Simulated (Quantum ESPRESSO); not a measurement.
# BaFeO2F with and without spin polarisation, part 2 of 2

Does BaFeO2F keep a moment from a parallel start?

Quantum ESPRESSO 7.5; PBE with U = 2.7 eV on Fe d (ortho-atomic projectors); plane waves with GBRV 1.5 PBE potentials, no spin-orbit coupling.

So far, absolute magnetization (μB): step 2 (start 1: ferro +) 4.76.

**3. Run 2, typed as no spin polarisation**

The input, pw.py:

```python
from ase import Atoms
from ase.calculators.espresso import Espresso, EspressoProfile

atoms = Atoms(['Ba', 'Fe', 'O', 'O', 'F'],
    cell=[[4.05412, 0.0, 0.0],
         [0.0, 4.05412, 0.0],
         [0.0, 0.0, 4.217938]],
    scaled_positions=[[0.0, 0.0, 0.0],
         [0.5, 0.5, 0.5],
         [0.5, 0.0, 0.5],
         [0.0, 0.5, 0.5],
         [0.5, 0.5, 0.0]],
    pbc=True)
input_data = {
    'control': {'calculation': 'scf', 'prefix': 'pwscf', 'outdir': './tmp', 'disk_io': 'nowf'},
    'system': {'ecutwfc': 40.0, 'ecutrho': 280.0, 'nbnd': 32, 'occupations': 'smearing', 'smearing': 'fd', 'degauss': 0.00367493},
    'electrons': {'conv_thr': 1e-08, 'electron_maxstep': 150, 'mixing_beta': 0.3},
}
atoms.calc = Espresso(
    profile=EspressoProfile(command='mpirun -n 2 pw.x -nk 2', pseudo_dir='pseudo'),
    pseudopotentials={'Fe': 'fe_pbe_v1.5.uspp.F.UPF', 'F': 'f_pbe_v1.4.uspp.F.UPF', 'Ba': 'ba_pbe_v1.uspp.F.UPF', 'O': 'o_pbe_v1.2.uspp.F.UPF'},
    input_data=input_data,
    kpts=(6, 6, 6),
    koffset=(0, 0, 0),
    additional_cards=['HUBBARD {ortho-atomic}', 'U Fe-3d 2.7000'])
energy = atoms.get_potential_energy(force_consistent=True)
print(f'free energy: {energy:.6f} eV')
```

Started as:

```sh
$ OMP_NUM_THREADS=1 python3 pw.py > pw.log
```

Log:

```text
[banner, memory and clock lines left out]
AssertionError: ((2, 0), 40)
(pw.x finished, but the reader of ASE stopped at the Hubbard occupations in its output; the numbers below come from pw.x itself.)

--- espresso.pwo ---
Program PWSCF v.7.5 starts

Warning: card &CELL ignored
Warning: card &FCP ignored
Warning: card &RISM ignored

     Message from routine setup:
     using ibrav=0 with symmetry is DISCOURAGED, use correct ibrav instead

     bravais-lattice index     =            0
     lattice parameter (alat)  =       7.6612  a.u.
     unit-cell volume          =     467.8321 (a.u.)^3
     number of atoms/cell      =            5
     number of atomic types    =            4
     number of electrons       =        45.00
     number of Kohn-Sham states=           32
     kinetic-energy cutoff     =      40.0000  Ry
     charge density cutoff     =     280.0000  Ry
     scf convergence threshold =      1.0E-08
     mixing beta               =       0.3000
     number of iterations used =            8  plain     mixing
     Exchange-correlation=  SLA  PW   PBX  PBC
                           (   1   4   3   4   0   0   0)
     Hubbard projectors: ortho-atomic
     Hubbard parameters of DFT+U (Dudarev formulation) in eV:
     U(Fe-3d) =  2.7000

     Internal variables: lda_plus_u =T, lda_plus_u_kind = 0

     Internal variables: orbital_resolved =F, hub_pot_fix =F, apply_U = F

     celldm(1)=   7.661176  celldm(2)=   0.000000  celldm(3)=   0.000000
     celldm(4)=   0.000000  celldm(5)=   0.000000  celldm(6)=   0.000000

     crystal axes: (cart. coord. in units of alat)
               a(1) = (   1.000000   0.000000   0.000000 )
               a(2) = (   0.000000   1.000000   0.000000 )
               a(3) = (   0.000000   0.000000   1.040408 )

     reciprocal axes: (cart. coord. in units 2 pi/alat)
               b(1) = (  1.000000  0.000000  0.000000 )
               b(2) = (  0.000000  1.000000  0.000000 )
               b(3) = (  0.000000  0.000000  0.961162 )

     PseudoPot. # 1 for Ba read from file:
     ba_pbe_v1.uspp.F.UPF
     Pseudo is Ultrasoft + core correction, Zval = 10.0

     PseudoPot. # 2 for Fe read from file:
     fe_pbe_v1.5.uspp.F.UPF
     Pseudo is Ultrasoft + core correction, Zval = 16.0

     PseudoPot. # 3 for O  read from file:
     o_pbe_v1.2.uspp.F.UPF
     Pseudo is Ultrasoft + core correction, Zval =  6.0

     PseudoPot. # 4 for F  read from file:
     f_pbe_v1.4.uspp.F.UPF
     Pseudo is Ultrasoft, Zval =  7.0

     atomic species   valence    mass     pseudopotential
     Ba               10.00   137.32700     Ba( 1.00)
     Fe               16.00    55.84500     Fe( 1.00)
     O                 6.00    15.99900     O ( 1.00)
     F                 7.00    18.99840     F ( 1.00)

     16 Sym. Ops., with inversion, found

   Cartesian axes

     site n.     atom                  positions (alat units)
         1        Ba     tau(   1) = (   0.0000000   0.0000000   0.0000000  )
         2        Fe     tau(   2) = (   0.5000000   0.5000000   0.5202039  )
         3        O      tau(   3) = (   0.5000000   0.0000000   0.5202039  )
         4        O      tau(   4) = (   0.0000000   0.5000000   0.5202039  )
         5        F      tau(   5) = (   0.5000000   0.5000000   0.0000000  )

     number of k points=    40  Fermi-Dirac smearing, width (Ry)=  0.0037
                       cart. coord. in units 2pi/alat
        k(    1) = (   0.0000000   0.0000000   0.0000000), wk =   0.0092593
        k(    2) = (   0.0000000   0.0000000   0.1601936), wk =   0.0185185
        k(    3) = (   0.0000000   0.0000000   0.3203872), wk =   0.0185185
        k(    4) = (   0.0000000   0.0000000  -0.4805808), wk =   0.0092593
        k(    5) = (   0.0000000   0.1666667   0.0000000), wk =   0.0370370
        [... 35 further k-points ...]

     Dense  grid:    37067 G-vectors     FFT dimensions: (  45,  45,  45)

     Smooth grid:    15989 G-vectors     FFT dimensions: (  32,  32,  36)

     Check: negative core charge=   -0.000019

     Initial potential from superposition of free atoms

     starting charge      43.9850, renormalised to      45.0000

     negative rho (up, down):  9.684E-02 0.000E+00

     STARTING HUBBARD OCCUPATIONS:

     =================== HUBBARD OCCUPATIONS ===================
     ------------------------ ATOM    2 ------------------------
     Tr[ns(  2)] =   5.00000
     [... lines left out ...]
     Number of occupied Hubbard levels =    5.0000

     Atomic wfc used for Hubbard projectors are orthogonalized

     Starting wfcs are   38 randomized atomic wfcs

     Self-consistent Calculation

     iteration #  1     ecut=    40.00 Ry     beta= 0.30
     Davidson diagonalization with overlap
     ethr =  1.00E-02,  avg # of iterations =  2.9

     =================== HUBBARD OCCUPATIONS ===================
     ------------------------ ATOM    2 ------------------------
     Tr[ns(  2)] =   5.95269
     [... lines left out ...]
     Number of occupied Hubbard levels =    5.9527

     negative rho (up, down):  9.378E-02 0.000E+00

     total energy              =    -433.82543396 Ry
     estimated scf accuracy    <       0.49250130 Ry

     iteration #  2     ecut=    40.00 Ry     beta= 0.30
     Davidson diagonalization with overlap
     ethr =  1.09E-03,  avg # of iterations =  2.4

     negative rho (up, down):  9.296E-02 0.000E+00

     total energy              =    -433.81511186 Ry
     estimated scf accuracy    <       0.98450607 Ry

     [... further iterations left out ...]

     iteration # 12     ecut=    40.00 Ry     beta= 0.30
     Davidson diagonalization with overlap
     ethr =  3.68E-09,  avg # of iterations =  1.9

     negative rho (up, down):  8.766E-02 0.000E+00

     total energy              =    -433.96255216 Ry
     estimated scf accuracy    <       0.00000002 Ry

     iteration # 13     ecut=    40.00 Ry     beta= 0.30
     Davidson diagonalization with overlap
     ethr =  3.62E-11,  avg # of iterations =  2.1

     negative rho (up, down):  8.766E-02 0.000E+00

     End of self-consistent calculation

     =================== HUBBARD OCCUPATIONS ===================
     ------------------------ ATOM    2 ------------------------
     Tr[ns(  2)] =   6.19637
     [... lines left out ...]
     Number of occupied Hubbard levels =    6.1964
     [... lines left out ...]
     the Fermi energy is     9.5573 ev

!    total energy              =    -433.96255248 Ry
     estimated scf accuracy    <          1.5E-09 Ry
     smearing contrib. (-TS)   =      -0.00283253 Ry
     internal energy E=F+TS    =    -433.95971995 Ry

     The total energy is F=E-TS. E is the sum of the following terms:
     one-electron contribution =    -233.36734823 Ry
     hartree contribution      =     141.65862536 Ry
     xc contribution           =     -80.74939526 Ry
     ewald contribution        =    -261.61533559 Ry
     Hubbard energy            =       0.11373377 Ry

     convergence has been achieved in  13 iterations
```

Run time: 24 s. Hardware: 2 MPI ranks of Intel Xeon Platinum 8488C (Sapphire Rapids), shared host; peak memory 0.46 GiB.

Read from the output:

| Quantity | Value |
| --- | --- |
| smearing term TS | 0.03854 eV |
| final state | non-magnetic (no spin polarisation) |

**4. An input with a fault**

One input was spoiled on purpose, to see how the program answers.

The input, pw.in:

```
&CONTROL
  calculation = 'scf'
  prefix = 'pwscf'
  outdir = './tmp'
  pseudo_dir = './pseudo'
  disk_io = 'nowf'
/
&SYSTEM
  ibrav = 0
  nat = 5
  ntyp = 4
  ecutwfc = 40
  ecutrho = 280
  nbnd = 34
  occupations = 'fixed'
  nspin = 2
  starting_magnetization(1) = 0
  starting_magnetization(2) = 0.25
  starting_magnetization(3) = 0
  starting_magnetization(4) = 0
/
&ELECTRONS
  conv_thr = 1d-08
  electron_maxstep = 100
  mixing_beta = 0.3
/
ATOMIC_SPECIES
Ba    137.3270 ba_pbe_v1.uspp.F.UPF
Fe     55.8450 fe_pbe_v1.5.uspp.F.UPF
O      15.9990 o_pbe_v1.2.uspp.F.UPF
F      18.9984 f_pbe_v1.4.uspp.F.UPF
CELL_PARAMETERS angstrom
   4.0541200000    0.0000000000    0.0000000000
   0.0000000000    4.0541200000    0.0000000000
   0.0000000000    0.0000000000    4.2179380000
ATOMIC_POSITIONS crystal
Ba      0.0000000000    0.0000000000    0.0000000000
Fe      0.5000000000    0.5000000000    0.5000000000
O       0.5000000000    0.0000000000    0.5000000000
O       0.0000000000    0.5000000000    0.5000000000
F       0.5000000000    0.5000000000    0.0000000000
K_POINTS automatic
6 6 6 0 0 0
HUBBARD {ortho-atomic}
U Fe-3d 2.7000
```

Started as:

```sh
$ OMP_NUM_THREADS=1 mpirun -n 2 pw.x -nk 2 -in pw.in > pw.out
```

Log:

```text
     [... lines left out ...]
Program PWSCF v.7.5 starts
     Error in routine iosys (1):
     fixed occupations and lsda need tot_magnetization
 %%%%%%%%%%%%%%%%%%%%%%%%%%%%%%%%%%%%%%%%%%%%%%%%%%%%%%%%%%%%%%%%%%%%%%%%%%%%%%
     stopping ...
```

Wall time 0.62 s (2 MPI ranks); peak memory 0.05 GiB.

The program refused the input before any cycle.

The program's message: “iosys (1): fixed occupations and lsda need tot_magnetization”

The fault put into the input: fixed occupations for a magnet without a total moment.

**5. The states side by side**

An order is kept where moments of 0.15 μB or more survive with the typed signs; meshes match where a doubled cell samples the same k points as the first cell.

Orders:

| start | final state | typed order kept | energy over the lowest (meV a seeded atom) | largest site moment (μB) | net moment (μB a cell of the first run) | mesh matched | CPU time (s) |
| --- | --- | --- | --- | --- | --- | --- | --- |
| ferro + | ferromagnetic | yes | 0 | 3.817 | 4.748 | yes | 83.24 |
| no spin polarisation | non-magnetic | - | 2242 | 0 | 0 | yes | 47.14 |

**6. Occupations of the corrected shells in the lowest state**

Occupations of the Hubbard shells:

| block | type | shell | spin | electrons | occupation numbers |
| --- | --- | --- | --- | --- | --- |
| 2 | Fe | 3d | up | 4.943 | 0.963 0.993 0.995 0.995 0.996 |
| 2 | Fe | 3d | down | 0.8587 | 0.123 0.149 0.170 0.170 0.247 |

**7. Outcome**

| Property | Result |
| --- | --- |
| state found | ferromagnetic (from ferro +) |
| largest site moment | 3.82 μB |
| state without moments (under the same U) | 2242 meV a seeded atom higher |

**Reading.** Under a U the spinless run pays the Hubbard penalty of a partly filled shell, so its energy overstates what forming the moments gains. No opposed start was run, so this says nothing of the order that the crystal takes. The smearing term is large for its width, so states at the Fermi level are partly filled: at this level the cell is a metal or has a gap of a few widths at most.

[Logs and program files are shortened in this print: banners, set-up blocks, solver, clock and traceback lines can be left out without a mark of their own.]

[Logs are printed without paths, hosts, clocks, repeated set-up lines and the standing remarks that a program may print on its own settings, such as how far it seeks lower states.]

[Hosts, paths, dates, database ids (printed as entryN), source tags and the programs' standing remarks are cut or masked in the printed files.]

[Where a cell is said to come from a database of computed structures, the database is the Materials Project.]
